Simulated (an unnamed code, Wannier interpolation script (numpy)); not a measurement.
**Au: cost and accuracy of the Hall conductivities**

Cheaper and tighter settings are run for Au. Which results move, and what do they cost?

Program: the unnamed code. Level of theory: PBEsol, plane waves, spinors with spin–orbit coupling; Wannier interpolation. Results are calculated unless marked as measured.

This is a report of a sequence of runs, with most program output left out.

The database entry behind the starting cell differs from later determinations by our own check (0.1 to 0.3 % short, probably kX units), so it need not match the best structure at ambient conditions.

## Step 1: The structure

It takes space group Fm-3m (No. 225, cubic). The conventional cell has a = 4.070 Å, b = 4.070 Å, c = 4.070 Å, α = 90.00°, β = 90.00°, γ = 90.00°. Nearest to Au lie 12 Au at 2.88 Å.

Structure file:

```cif
data_structure
_symmetry_space_group_name_H-M 'P 1'
_symmetry_Int_Tables_number 1
_cell_length_a 2.8779
_cell_length_b 2.8779
_cell_length_c 2.8779
_cell_angle_alpha 60.000
_cell_angle_beta 60.000
_cell_angle_gamma 60.000
_cell_volume 16.85
loop_
_atom_site_label
_atom_site_type_symbol
_atom_site_fract_x
_atom_site_fract_y
_atom_site_fract_z
_atom_site_occupancy
Au1 Au 0.00000 0.00000 0.00000 1
```

The cell is taken from the Crystallography Open Database. 

## Step 2: SCF on spinors, the unnamed code

Without spin–orbit coupling the spin Hall conductivity of a non-magnetic crystal vanishes, so the run uses two-component states. It also sets the energy scale for the windows of the Wannier step. A path through the zone is solved too, as a test for the model.

Contents of input.yaml:

```yaml
crystal:
  lattice:
    - [0.0, 2.035, 2.035]
    - [2.035, 0.0, 2.035]
    - [2.035, 2.035, 0.0]
  atoms:
    - { symbol: Au, position: [0.0, 0.0, 0.0] }
kpoints:
  mp_grid: { grid: [7, 7, 7] }
  band_path:
    path:
      - [0.0, 0.0, 0.0]
      - [0.5, 0.0, 0.5]
      - [0.625, 0.25, 0.625]
      - [0.375, 0.375, 0.75]
      - [0.0, 0.0, 0.0]
      - [0.5, 0.5, 0.5]
    npoints: 15
scf:
  occupations: { method: fermi_dirac, width: 0.05 }
  n_extra_bands: 9
  max_iter: 120
hamiltonian:
  xc: pbesol
magnetization:
  noncollinear: true
  spin_orbit: true
output:
  write_bands: true
  eigenvalues: true
checkpoint:
  write: ck
```

Launch:

```sh
$ dft run input.yaml --threads 2 --pin off --max-ram 5120MiB --backend cpu --events-out ev --progress --plain --runs-dir out
```

Elapsed: 3.2 s, on 2 threads of Arm Neoverse V1, shared host; peak memory 0.29 GiB.

Read from the output:

```
Fermi energy : 20.30 eV
```

The run, held to time reversal, converged; its Fermi energy lies at 20.30 eV on this program's zero.

## Step 3: The Wannier set

Hall sums need up to millions of k-points, far too many to solve directly. Wannier functions carry the Hamiltonian from a coarse mesh to any point. States in the frozen window are kept exactly on the mesh, and the wide outer window gives the s and p orbitals states to project on.

Trial orbitals: Au 6s, Au 6p and Au 5d (18 spinor functions). The windows are counted from the Fermi energy of the run before: outer to 37.9 eV above it, frozen to 2.0 eV.

input.yaml, the sections that differ from step 2:

```yaml
kpoints:
  mp_grid: { grid: [7, 7, 7] }
checkpoint:
  read: ck
output:
  wannier:
    kmesh: [5, 5, 5]
    projections:
      - { species: Au, l: s, shell: 6 }
      - { species: Au, l: p, shell: 6 }
      - { species: Au, l: d, shell: 5 }
    seedname: w
    disentanglement: { window: [10.58, 58.15], frozen_window: [10.58, 22.3] }
# crystal, scf, hamiltonian, magnetization: as in step 2
```

Elapsed: 5.9 s, on 2 threads; peak memory 0.44 GiB; 10 s of CPU time.

The run wrote the overlaps, projections and energies for the next step.

## Step 4: Berry-phase sums

The spin Berry curvature peaks sharply where spin–orbit coupling splits states near the Fermi energy, so the sum is repeated on finer meshes, and a temperature smooths the occupation step.

A script picks the subspace from the projections, lowers the spread by a short descent, and takes spin and orbital operators from the orthonormalised projections. Pairs of states closer than 0.02 eV are damped in the spin and orbital sums (the key broadening serves the optics alone). Meshes are rounded to multiples of the Wannier mesh, and the results are averaged over the point group, which imposes its zeros and equalities. The tops of the windows are set anew from the energies on the Wannier mesh. The key l_leaves_out drops the listed p shells from the orbital operator. 

Contents of berry.in:

```
seed = w
model = projections
fermi_energy = 20.30379
temperature = 300
threads = 2
electrons = 11
meshes = 35 35 35  70 70 70  105 105 105
reduce_mesh = true
outer_window = 10.58 57.81
frozen_window = 10.58 22.30
subspace_iterations = 15
spread_steps = 150
start = atomic
l_leaves_out = 2  # p shells of the metals
broadening = 0.2
bands_file = bands.tsv
path = 0 0 0  0.5 0 0.5  0.625 0.25 0.625  0.375 0.375 0.75  0 0 0  0.5 0.5 0.5
check_window = 1.5
```

Launch:

```sh
$ python berry.py berry.in
```

The job ended after 30 s (2 threads; peak memory 0.22 GiB; 57 s of CPU time).

The model misses the run's bands near the Fermi energy by more than 50 meV r.m.s. or 400 meV, so its sums are not taken as properties.

This step gave:

| Property | Result |
| --- | --- |
| least singular value of the projections | 0.09596 |
| miss along the path near the Fermi energy, r.m.s. | 0.2154 eV |
| miss along the path near the Fermi energy, largest | 0.3887 eV |

## Step 5: Self-consistent run, the unnamed code

The chain is run anew with the self-consistent mesh, the Wannier mesh and the top of the frozen window raised together, so their effects aren't told apart.

input.yaml, the sections that differ from step 3:

```yaml
kpoints:
  mp_grid: { grid: [9, 9, 9] }
  band_path:
    path:
      - [0.0, 0.0, 0.0]
      - [0.5, 0.0, 0.5]
      - [0.625, 0.25, 0.625]
      - [0.375, 0.375, 0.75]
      - [0.0, 0.0, 0.0]
      - [0.5, 0.5, 0.5]
    npoints: 15
output:
  write_bands: true
  eigenvalues: true
checkpoint:
  write: ck
# crystal, scf, hamiltonian, magnetization: as in step 3
```

Launch:

```sh
$ dft run input.yaml --threads 2 --pin off --max-ram 5120MiB --backend cpu --events-out ev --progress --plain --runs-dir out
```

It took 3.2 s on 2 threads; peak memory 0.31 GiB; 6 s of CPU time.

Numbers from this step:

| Quantity | Value |
| --- | --- |
| Fermi energy | 20.65 eV |

The run, held to time reversal, converged; its Fermi energy lies at 20.65 eV on this program's zero.

Against the run before, the free energy moves by 28 meV an atom.

## Step 6: Wannier functions

The Wannier step is made anew for this run.

Trial orbitals: Au 6s, Au 6p and Au 5d (18 spinor functions). The windows are counted from the Fermi energy of the run before: outer to 37.9 eV above it, frozen to 3.0 eV.

input.yaml, the sections that differ from step 5:

```yaml
kpoints:
  mp_grid: { grid: [9, 9, 9] }
checkpoint:
  read: ck
output:
  wannier:
    kmesh: [6, 6, 6]
    projections:
      - { species: Au, l: s, shell: 6 }
      - { species: Au, l: p, shell: 6 }
      - { species: Au, l: d, shell: 5 }
    seedname: w
    disentanglement: { window: [10.58, 58.5], frozen_window: [10.58, 23.65] }
# crystal, scf, hamiltonian, magnetization: as in step 5
```

Run time: 9.7 s. Hardware: 2 threads; peak memory 0.57 GiB.

The run wrote the overlaps, projections and energies for the next step.

## Step 7: Interpolation on dense meshes

The script again builds its own model from the overlaps and sums it.

Edit berry.in of step 4 so:

```diff
@@ -2,3 +2,3 @@
 model = projections
-fermi_energy = 20.30379
+fermi_energy = 20.65352
 temperature = 300
@@ -6,6 +6,6 @@
 electrons = 11
-meshes = 35 35 35  70 70 70  105 105 105
+meshes = 36 36 36  72 72 72  108 108 108
 reduce_mesh = true
 outer_window = 10.58 57.81
-frozen_window = 10.58 22.30
+frozen_window = 10.58 23.65
 subspace_iterations = 15
```

Launch:

```sh
$ python berry.py berry.in
```

It took 39 s on 2 threads; peak memory 0.33 GiB; 73 s of CPU time.

Counting electrons on the dense mesh moves the Fermi energy by +197 meV from the typed one; the mesh and smearing of the self-consistent run and the miss of the model all enter. All sums of the script use the moved value.

The model follows the run's bands within 1.5 eV of the Fermi energy to 24 meV r.m.s. and 65 meV at worst, inside the 50 and 400 meV that were set as limits.

On the meshes from coarse to fine the spin Hall component z:xy at 300 K reads 378, 378 and 379 (hbar/e) S/cm. The last step changes it by under 1 %, so at the Fermi energy the sum has settled for this model.

## Step 8: SCF on spinors, the unnamed code

input.yaml, the sections that differ from step 6:

```yaml
kpoints:
  mp_grid: { grid: [11, 11, 11] }
  band_path:
    path:
      - [0.0, 0.0, 0.0]
      - [0.5, 0.0, 0.5]
      - [0.625, 0.25, 0.625]
      - [0.375, 0.375, 0.75]
      - [0.0, 0.0, 0.0]
      - [0.5, 0.5, 0.5]
    npoints: 15
output:
  write_bands: true
  eigenvalues: true
checkpoint:
  write: ck
# crystal, scf, hamiltonian, magnetization: as in step 6
```

Launch:

```sh
$ dft run input.yaml --threads 2 --pin off --max-ram 5120MiB --backend cpu --events-out ev --progress --plain --runs-dir out
```

Run time: 4.1 s. Hardware: 2 threads; peak memory 0.33 GiB.

Read from the output:

```yaml
fermi_energy: 20.79 eV
```

The run, held to time reversal, converged; its Fermi energy lies at 20.79 eV on this program's zero.

Against the run before, the free energy moves by 14 meV an atom.

## Step 9: Overlaps and projections

Trial orbitals: Au 6s, Au 6p and Au 5d (18 spinor functions). The windows are counted from the Fermi energy of the run before: outer to 37.9 eV above it, frozen to 4.0 eV.

input.yaml, the sections that differ from step 8:

```yaml
kpoints:
  mp_grid: { grid: [11, 11, 11] }
checkpoint:
  read: ck
output:
  wannier:
    kmesh: [7, 7, 7]
    projections:
      - { species: Au, l: s, shell: 6 }
      - { species: Au, l: p, shell: 6 }
      - { species: Au, l: d, shell: 5 }
    seedname: w
    disentanglement: { window: [10.58, 58.64], frozen_window: [10.58, 24.79] }
# crystal, scf, hamiltonian, magnetization: as in step 8
```

It took 14 s on 2 threads; peak memory 0.75 GiB.

The run wrote the overlaps, projections and energies for the next step.

## Step 10: Interpolation on dense meshes

Contents of berry.in:

```
seed = w
model = projections
fermi_energy = 20.79171
temperature = 300
threads = 2
electrons = 11
meshes = 35 35 35  70 70 70  105 105 105
reduce_mesh = true
outer_window = 10.58 57.81
frozen_window = 10.58 24.79
subspace_iterations = 15
spread_steps = 150
start = atomic
l_leaves_out = 2  # p shells of the metals
broadening = 0.1
bands_file = bands.tsv
path = 0 0 0  0.5 0 0.5  0.625 0.25 0.625  0.375 0.375 0.75  0 0 0  0.5 0.5 0.5
check_window = 1.5
```

Launch:

```sh
$ python berry.py berry.in
```

Elapsed: 40 s, on 2 threads; peak memory 0.49 GiB.

Counting electrons on the dense mesh moves the Fermi energy by +55 meV from the typed one; the mesh and smearing of the self-consistent run and the miss of the model all enter. All sums of the script use the moved value.

The model follows the run's bands within 1.5 eV of the Fermi energy to 23 meV r.m.s. and 93 meV at worst, inside the 50 and 400 meV that were set as limits.

On the meshes from coarse to fine the spin Hall component z:xy at 300 K reads 381, 381 and 381 (hbar/e) S/cm. The last step changes it by under 1 %, so at the Fermi energy the sum has settled for this model.

## Step 11: Trends

```tsv
run	spin Hall conductivity ((hbar/e) S/cm)	miss along the path near the Fermi energy, r.m.s. (eV)	core-minutes
420 eV, SCF 9×9×9, Wannier 6×6×6	379	0.0239	1.7
420 eV, SCF 11×11×11, Wannier 7×7×7	381	0.0229	1.9
```

The runs together, line z:xy. The spin Hall conductivity, z:xy by shift of the Fermi energy, zero at the neutral filling; values in (hbar/e) S/cm:

```tsv
shift of the Fermi energy (eV)	420 eV, SCF 9×9×9, Wannier 6×6×6	420 eV, SCF 11×11×11, Wannier 7×7×7
-1.50	1344	1349
-1.40	1155	1166
-1.35	1084	1090
-1.25	960	965
-1.20	907	911
-1.10	816	819
-1.00	744	746
-0.95	713	716
-0.85	658	660
-0.75	609	612
-0.70	586	590
-0.60	546	549
-0.55	527	530
-0.45	493	496
-0.35	463	466
-0.30	449	452
-0.20	423	426
-0.10	400	402
-0.05	389	392
0.00	379	381
0.05	369	371
0.10	360	362
0.20	342	345
0.30	327	329
0.35	320	322
0.45	306	308
0.55	294	296
0.60	289	290
0.70	278	280
0.75	274	274
0.85	264	265
0.95	256	257
1.00	252	253
1.10	245	246
1.20	239	240
1.25	236	237
1.35	232	232
1.40	230	230
1.50	226	226
```

## Step 12: What came out

- spin Hall conductivity z:xy, 420 eV, SCF 9×9×9, Wannier 6×6×6: 379 (hbar/e) S/cm
- spin Hall conductivity z:xy, 420 eV, SCF 11×11×11, Wannier 7×7×7: 381 (hbar/e) S/cm

Runs whose values don't stand are left out. From the first to the last of the runs compared the spin Hall conductivity goes from 379 to 381 (hbar/e) S/cm, at 1.1 times the cost; the last two runs agree within 1 %. Only the intrinsic part is computed; wherever there are carriers, scattering adds side-jump and skew parts of either sign.

[Logs and program files are shortened in this print: banners, set-up blocks, solver, clock and traceback lines can be left out without a mark of their own.]

[Logs are printed without paths, hosts, clocks, repeated set-up lines and the standing remarks that a program may print on its own settings, such as how far it seeks lower states.]

[Hosts, paths, dates, database ids (printed as entryN), source tags and the programs' standing remarks are cut or masked in the printed files.]

[Where a cell is said to come from a database of computed structures, the database is the Materials Project.]

[Lattice constants of own cells that a recipe calls measured were typed without a cited source.]
